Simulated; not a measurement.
## Where S_O puts its levels in the gap of SrLaAlO4 (I4mm)

Charge states of S_O in SrLaAlO4 (I4mm), set against the band edges. Model: a cell of 28 host atoms with 1 O taken out and 1 S put in.

Method: place-levels on PBEsol runs: charge-transition levels and formation energies with image-charge correction and potential alignment at the atomic sites; PAW set soft_1.

Most raw output is cut from this account.

## Step 1: Starting point

The cell holds 28 atoms: 4 Sr, 4 La, 4 Al, 1 S and 15 O. Cell: a = 7.506 Å, b = 7.506 Å, c = 6.750 Å, α = 106.1°, β = 106.1°, γ = 90.0°. It derives from SrLaAlO4 (space group I4mm). Nearest the centre at fractional (0.419, 0.419, 0.678): S4 at 0.00 Å, Al24 at 2.06 Å, Sr1 at 2.44 Å, La23 at 2.66 Å, La16 at 2.66 Å, La9 at 2.66 Å, La2 at 2.66 Å, O6 at 2.71 Å.

Screening for the image-charge correction: ε∞ = (4.33, 4.33, 4.43), ε0 = (22.40, 22.40, 18.57), computed on the host (DFPT, PBEsol).

The cell's shortest repeat is 6.8 Å.

## Step 2: What was run first

Levels follow from differences of total energies between charge states, each relaxed by itself.

Random displacements of about 0.05 Å break the site symmetry at the start, so that the relaxation can reach a distorted minimum if there is one. Forces are taken at the zone centre alone. The cell holds 1 electron more than the neutral one, with a uniform background that keeps it neutral on the whole. The electron count is odd, so at least one spin is unpaired; this run locks the moment at 1 μB.

The sampling was tested on the host first: at the k-points planned (1x1x1 Gamma-centred) its energy lies 0.025 eV an atom from the dense-mesh value, so the final energies take a denser sampling.

One of the inputs; charge, spin and start change from state to state.

qm1_M1.relax/input.yaml reads:

```yaml
crystal:
  lattice:
    - [0.0, -7.50578578, 0.0]
    - [7.50578578, 0.0, 0.0]
    - [-1.87644644, 1.87644644, 6.20683091]
  atoms:
    - { symbol: Sr, position: [0.32110267, 0.32110267, 0.28441067] }
    - { symbol: La, position: [0.17910726, 0.17910726, 0.71642904] }
    - { symbol: Al, position: [0.00252538, 0.00252538, 0.01010151] }
    - { symbol: S, position: [0.41941923, 0.41941923, 0.67767692] }
    - { symbol: O, position: [0.08194989, 0.08194989, 0.32779955] }
    - { symbol: O, position: [0.49794804, 0.24794804, 0.99179215] }
    - { symbol: O, position: [0.24794804, 0.49794804, 0.99179215] }
    - { symbol: Sr, position: [0.32110267, 0.82110267, 0.28441067] }
    - { symbol: La, position: [0.17910726, 0.67910726, 0.71642904] }
    - { symbol: Al, position: [0.00252538, 0.50252538, 0.01010151] }
    - { symbol: O, position: [0.41941923, 0.91941923, 0.67767692] }
    - { symbol: O, position: [0.08194989, 0.58194989, 0.32779955] }
    - { symbol: O, position: [0.49794804, 0.74794804, 0.99179215] }
    - { symbol: O, position: [0.24794804, 0.99794804, 0.99179215] }
    - { symbol: Sr, position: [0.82110267, 0.32110267, 0.28441067] }
    - { symbol: La, position: [0.67910726, 0.17910726, 0.71642904] }
    - { symbol: Al, position: [0.50252538, 0.00252538, 0.01010151] }
    - { symbol: O, position: [0.91941923, 0.41941923, 0.67767692] }
    - { symbol: O, position: [0.58194989, 0.08194989, 0.32779955] }
    - { symbol: O, position: [0.99794804, 0.24794804, 0.99179215] }
    - { symbol: O, position: [0.74794804, 0.49794804, 0.99179215] }
    - { symbol: Sr, position: [0.82110267, 0.82110267, 0.28441067] }
    - { symbol: La, position: [0.67910726, 0.67910726, 0.71642904] }
    - { symbol: Al, position: [0.50252538, 0.50252538, 0.01010151] }
    - { symbol: O, position: [0.91941923, 0.91941923, 0.67767692] }
    - { symbol: O, position: [0.58194989, 0.58194989, 0.32779955] }
    - { symbol: O, position: [0.99794804, 0.74794804, 0.99179215] }
    - { symbol: O, position: [0.74794804, 0.99794804, 0.99179215] }
  host:
    repeats: [2, 2, 1]
    atoms:
      - { symbol: Sr, position: [0.64220534, 0.64220534, 0.28441067] }
      - { symbol: La, position: [0.35821452, 0.35821452, 0.71642904] }
      - { symbol: Al, position: [0.00505076, 0.00505076, 0.01010151] }
      - { symbol: O, position: [0.83883846, 0.83883846, 0.67767692] }
      - { symbol: O, position: [0.16389978, 0.16389978, 0.32779955] }
      - { symbol: O, position: [0.99589607, 0.49589607, 0.99179215] }
      - { symbol: O, position: [0.49589607, 0.99589607, 0.99179215] }
total_charge: -1
basis:
  ecutwfc: 420
  xc_grid: 2
hamiltonian:
  xc: pbesol
  pseudopotentials: { kind: paw, paw: { folder: soft_1 }, xc_functional: pbe }
kpoints:
  mp_grid: { grid: [1, 1, 1] }
magnetization:
  spin_polarized: true
  initial_magnetization: 1
  spin_locking: { lock_magnetization: hard }
scf:
  occupations: { method: fixed }
  max_iter: 100
output:
  forces: true
  charged_corrections:
    epsilon: [4.33, 4.33, 4.43]
    static_epsilon: [22.4, 22.4, 18.57]
    defect_position: [0.419419, 0.419419, 0.677677]
relax:
  f_tol: 0.02
  max_steps: 80
  random_displacement: { amplitude: 0.05, seed: 1136 }
checkpoint:
  write: "../qm1_M1.relax.run"
  compress: false
  write_wavefunctions: true
  write_every: 100000
```

On the command line:

```console
dft run input.yaml --threads 4 --pin off --max-ram 15073MiB --backend cpu --events-out ev --progress --plain --runs-dir out
```

Defect states can disperse in a cell of this size, so the energy is taken again at a 2×2×2 shifted mesh, on the relaxed structure.

The run of this state that the levels use, under PBEsol:

qm1_M1.point/input.yaml reads:

```yaml
crystal:
  checkpoint: "../qm1_M1.relax.run"
  host: checkpoint
total_charge: -1
basis:
  ecutwfc: 420
  xc_grid: 2
hamiltonian:
  xc: pbesol
  pseudopotentials: { kind: paw, paw: { folder: soft_1 }, xc_functional: pbe }
kpoints:
  mp_grid: { grid: [2, 2, 2], shift: [0.5, 0.5, 0.5] }
magnetization:
  spin_polarized: true
  initial_magnetization: 1
  spin_locking: { lock_magnetization: hard }
scf:
  occupations: { method: fermi_dirac, width: 0.01 }
  max_iter: 100
output:
  forces: true
  eigenvalues: true
  charged_corrections:
    epsilon: [4.33, 4.33, 4.43]
    static_epsilon: [22.4, 22.4, 18.57]
    defect_position: [0.419419, 0.419419, 0.677677]
  eigenstates: { localisation: true }
  populations: true
  efg: {}
  band_densities: [{ bands: [v1, v1] }, { bands: [c1, c1] }]
  write_density: true
  write_potential: true
  volumetric_format: npy
  elf: true
checkpoint:
  read: "../qm1_M1.relax.run"
  write: "../qm1_M1.point.run"
  compress: false
  write_wavefunctions: false
  write_every: 100000
```

Relaxations under PBEsol at the zone centre alone; times on 4 threads of Arm Neoverse V1, shared host:

| charge | moment (μB) | occupations | outcome | steps | largest displacement against the far atoms (Å) | time |
| --- | --- | --- | --- | --- | --- | --- |
| −1 | 1 | fixed | converged | 7 | 0.29 | 21 s |
| 0 | 0 | fixed | converged | 7 | 0.29 | 11 s |
| +1 | 1 | fixed | not converged | - | - | 21 s |
| +1 | 1 | fermi-dirac | converged | 8 | 0.28 | 28 s |

Single points under PBEsol at a 2×2×2 shifted mesh; times on 4 threads of Arm Neoverse V1, shared host:

| charge | moment (μB) | occupations | outcome | time |
| --- | --- | --- | --- | --- |
| −1 | 1 | fermi-dirac | converged | 36 s |
| 0 | 0 | fermi-dirac | converged | 12 s |
| +1 | 1 | fermi-dirac | converged | 32 s |

Distances (Å) from S4 to the nearest atoms after relaxation with PBEsol:

| charge | moment (μB) | 1. | 2. | 3. | 4. | 5. | 6. |
| --- | --- | --- | --- | --- | --- | --- | --- |
| −1 | 1 | Al 2.40 | Sr 2.52 | La 2.74 | La 2.75 | La 2.75 | La 2.78 |
| 0 | 0 | Al 2.40 | Sr 2.52 | La 2.74 | La 2.77 | La 2.77 | La 2.80 |
| +1 | 1 | Al 2.46 | Sr 2.51 | La 2.78 | La 2.78 | La 2.78 | La 2.79 |

## Step 3: Levels against the band edges, PBEsol, a 2×2×2 shifted mesh

A charged cell interacts with its images and the background, and its potential has another zero than the host's. place-levels removes the first by a point-charge model, screened by the static dielectric constant since the ions have relaxed around the charge, and the second by comparing potentials at atoms far from the defect.

The host is a run of the defect-free crystal in the same cutoffs, grids and k-points, so that basis and sampling errors cancel in part in the differences. The host is run in a cell of 7 atoms on a matching mesh. Its band edges are searched through the zone by a band path, so the gap is smaller than, or equal to, that on the mesh. Chemical potentials are energies per atom of O (O2 molecule) and S (S12 rings, Pnnm, not the stable S8 form), run with the same functional and cutoff.

levels.point.yaml reads:

```yaml
host:
  run: host.point.run
states: [qm1_M1.point.run, q0.point.run, qp1_M1.point.run]
geometry_from:
  qm1_M1.point.run: qm1_M1.relax.run
  q0.point.run: q0.relax.run
  qp1_M1.point.run: qp1_M1.relax_smeared.run
  host.point.run: host.relax.run
chemical_potentials:
  O:
    energy: -558.291301
    dataset: <sha256 of the dataset>
  S:
    energy: -884.879195
    dataset: "<sha256 of the dataset>"
epsilon: [4.33, 4.33, 4.43]
static_epsilon: [22.4, 22.4, 18.57]
vertical:
  - { from: qm1_M1.point.run, to: qm1_M1.point_neutral.run }
  - { from: qp1_M1.point.run, to: qp1_M1.point_neutral.run }
```

On the command line:

```console
dft place-levels levels.point.yaml -- --threads 4 --pin off --max-ram 15073MiB
```

Wall time 0.26 s (4 threads of Arm Neoverse V1, shared host).

Under PBEsol the gap is 3.04 eV, (+1/0) 0.06, (0/−1) 3.12 (outside the gap) (with band filling) eV.

Levels between the charges placed, in eV above the valence top:

|  | gap (eV) | (+1/0) | (0/−1) |
| --- | --- | --- | --- |
| PBEsol | 3.04 | 0.06 | 3.12 |

Corrections by state:

| charge | moment (μB) | image terms and alignment (eV) | band filling (eV) | ε used | over the lowest of its charge, as the program ranks them, band filling apart (eV) |
| --- | --- | --- | --- | --- | --- |
| +1 | 1.0 | 0.365 | - | principal values (18.57, 22.40, 22.40) | 0.000 |
| 0 | 0.0 | 0.000 | - | - | 0.000 |
| −1 | 1.0 | -0.126 | -0.433 | principal values (18.57, 22.40, 22.40) | 0.000 |

The charged structures listed were also run neutral, and place-levels reads from each pair, by the potential or the spins, how wide the charge is by which they differ; that can be the carrier of either run.

| charge | rms radius (Å) | spread where it is widest against the cell (Å) | wide from (Å) | reading |
| --- | --- | --- | --- | --- |
| +1 | 3.0 | 2.04 | 1.08 | wide |
| −1 | 3.9 | 2.76 | 1.24 | wide |

The neutral runs of these pairs need not share the spin of the lowest neutral state, and very wide values only mean spread over the cell.

From the program's caveats on the states, each cut to its opening words:

- charge +1 (1 μB): it parts from the run at its places by a charge that spreads by about 2 Å along one vector (1.1 Å or more is wide), by its potential at epsilon [4.33, 4.33, [...]
- charge +1 (1 μB): its alignment with the host at atomic sites is doubtful: the mean over the far sites moves by +0.1092 eV from their farther parts to their nearer, more than [...]
- charge +1 (1 μB): the host's ions (past the first shell or, of a walk that freed a part, those that it held) aren't shown at rest: they stand up to 0.104 Å off their sites, 1.49 [...]
- charge +1 (1 μB): its sublattices stand up to 0.0323 Å off the host's, which by the two runs' forces adds about -0.04 eV to its energy against the host's, and moves the band [...]
- charge 0: its alignment with the host at atomic sites is doubtful: the mean over the far sites moves by +0.1658 eV from their farther parts to their nearer, more than [...]
- charge 0: its sublattices stand up to 0.0257 Å off the host's, which by the two runs' forces adds about -0.03 eV to its energy against the host's, and moves the band [...]
- charge −1 (1 μB): it parts from the run at its places by a charge that spreads by about 2.8 Å along one vector (1.2 Å or more is wide), by its potential at epsilon [4.33, 4.33, [...]
- charge −1 (1 μB): a band-filling correction moves a carrier to the host's band edge, which changes its energy by -0.433 eV
- charge −1 (1 μB): its alignment with the host at atomic sites is doubtful: the mean over the far sites moves by +0.0572 eV from their farther parts to their nearer, more than [...]
- charge −1 (1 μB): its sublattices stand up to 0.0426 Å off the host's, which by the two runs' forces adds about -0.04 eV to its energy against the host's, and moves the band [...]

Formation energies (eV), elemental references (Δμ(O) = 0.00 eV, Δμ(S) = 0.00 eV):

| charge | Fermi level at the valence top | at the conduction bottom |
| --- | --- | --- |
| +1 | 3.53 | 6.58 |
| 0 | 3.59 | 3.59 |
| −1 | 6.71 | 3.67 |

## Step 4: place-levels, PBEsol, cutoff 250

qm1_M1.s0/input.yaml reads:

```yaml
crystal:
  checkpoint: "../qm1_M1.relax.run"
  host: checkpoint
total_charge: -1
basis:
  ecutwfc: 250
  xc_grid: 2
hamiltonian:
  xc: pbesol
  pseudopotentials: { kind: paw, paw: { folder: soft_1 }, xc_functional: pbe }
kpoints:
  mp_grid: { grid: [2, 2, 2], shift: [0.5, 0.5, 0.5] }
magnetization:
  spin_polarized: true
  initial_magnetization: 1
  spin_locking: { lock_magnetization: hard }
scf:
  occupations: { method: fermi_dirac, width: 0.01 }
  max_iter: 100
output:
  forces: true
  eigenvalues: true
  charged_corrections:
    epsilon: [4.33, 4.33, 4.43]
    static_epsilon: [22.4, 22.4, 18.57]
    defect_position: [0.419419, 0.419419, 0.677677]
checkpoint:
  write: "../qm1_M1.s0.run"
  compress: false
  write_wavefunctions: false
  write_every: 100000
```

Run time: 20 s. Hardware: 4 threads; peak memory 0.81 GiB; 76 s of CPU time.

levels.s0.yaml reads:

```yaml
host:
  run: host.s0.run
states: [qm1_M1.s0.run, q0.s0.run, qp1_M1.s0.run]
geometry_from:
  qm1_M1.s0.run: qm1_M1.relax.run
  q0.s0.run: q0.relax.run
  qp1_M1.s0.run: qp1_M1.relax_smeared.run
  host.s0.run: host.relax.run
```

On the command line:

```console
dft place-levels levels.s0.yaml -- --threads 4 --pin off --max-ram 15073MiB
```

The job ended after 0.16 s (4 threads).

Under PBEsol the gap is 3.04 eV, (+1/0) 0.05, (0/−1) 3.06 (outside the gap) (with band filling) eV; the stage before (PBEsol) gave a gap of 3.04 eV and levels within 0.06 eV of these.

## Step 5: Levels against the band edges, PBEsol, cutoff 300

qm1_M1.s1/input.yaml, as its differences from qm1_M1.s0/input.yaml of step 4:

```diff
@@ -5,3 +5,3 @@
 basis:
-  ecutwfc: 250
+  ecutwfc: 300
   xc_grid: 2
@@ -27,3 +27,3 @@
 checkpoint:
-  write: "../qm1_M1.s0.run"
+  write: "../qm1_M1.s1.run"
   compress: false
```

It took 21 s on 4 threads; peak memory 0.96 GiB; 83 s of CPU time.

levels.s1.yaml reads:

```yaml
host:
  run: host.s1.run
  levels_from: { run: edges.s1.run }
states: [qm1_M1.s1.run, q0.s1.run, qp1_M1.s1.run]
geometry_from:
  qm1_M1.s1.run: qm1_M1.relax.run
  q0.s1.run: q0.relax.run
  qp1_M1.s1.run: qp1_M1.relax_smeared.run
  host.s1.run: host.relax.run
```

On the command line:

```console
dft place-levels levels.s1.yaml -- --threads 4 --pin off --max-ram 15073MiB
```

Wall time 0.2 s (4 threads).

Under PBEsol the gap is 3.05 eV, (+1/0) 0.06, (0/−1) 3.13 (outside the gap) (with band filling) eV; the stage before (PBEsol) gave a gap of 3.04 eV and levels within 0.07 eV of these.

## Step 6: Levels against the band edges, PBEsol, cutoff 350

qm1_M1.s2/input.yaml, as its differences from qm1_M1.s1/input.yaml of step 5:

```diff
@@ -5,3 +5,3 @@
 basis:
-  ecutwfc: 300
+  ecutwfc: 350
   xc_grid: 2
@@ -27,3 +27,3 @@
 checkpoint:
-  write: "../qm1_M1.s1.run"
+  write: "../qm1_M1.s2.run"
   compress: false
```

It took 25 s on 4 threads; peak memory 1.1 GiB.

levels.s2.yaml reads:

```yaml
host:
  run: host.s2.run
states: [qm1_M1.s2.run, q0.s2.run, qp1_M1.s2.run]
geometry_from:
  qm1_M1.s2.run: qm1_M1.relax.run
  q0.s2.run: q0.relax.run
  qp1_M1.s2.run: qp1_M1.relax_smeared.run
  host.s2.run: host.relax.run
```

On the command line:

```console
dft place-levels levels.s2.yaml -- --threads 4 --pin off --max-ram 15073MiB
```

It took 0.16 s on 4 threads.

Under PBEsol the gap is 3.04 eV, (+1/0) 0.06, (0/−1) 3.12 (outside the gap) (with band filling) eV; the stage before (PBEsol) gave a gap of 3.05 eV and levels within 0.01 eV of these.

(Continued in part 2 of 2.)

[Logs are printed without paths, hosts, clocks, repeated set-up lines and the standing remarks that a program may print on its own settings, such as how far it seeks lower states.]

[Hosts, paths, dates, database ids (printed as entryN), source tags and the programs' standing remarks are cut or masked in the printed files.]

[Where a table of states has a column of steps, it counts the stored structures, which are thinned; the runs took as many ionic steps or more.]

[A defect's name tells the site on which it was built; relaxed atoms can leave that site.]

[For some hosts the program warned that the k-mesh of the response run may be too coarse for force constants and the static dielectric constant; such warnings are not shown here.]
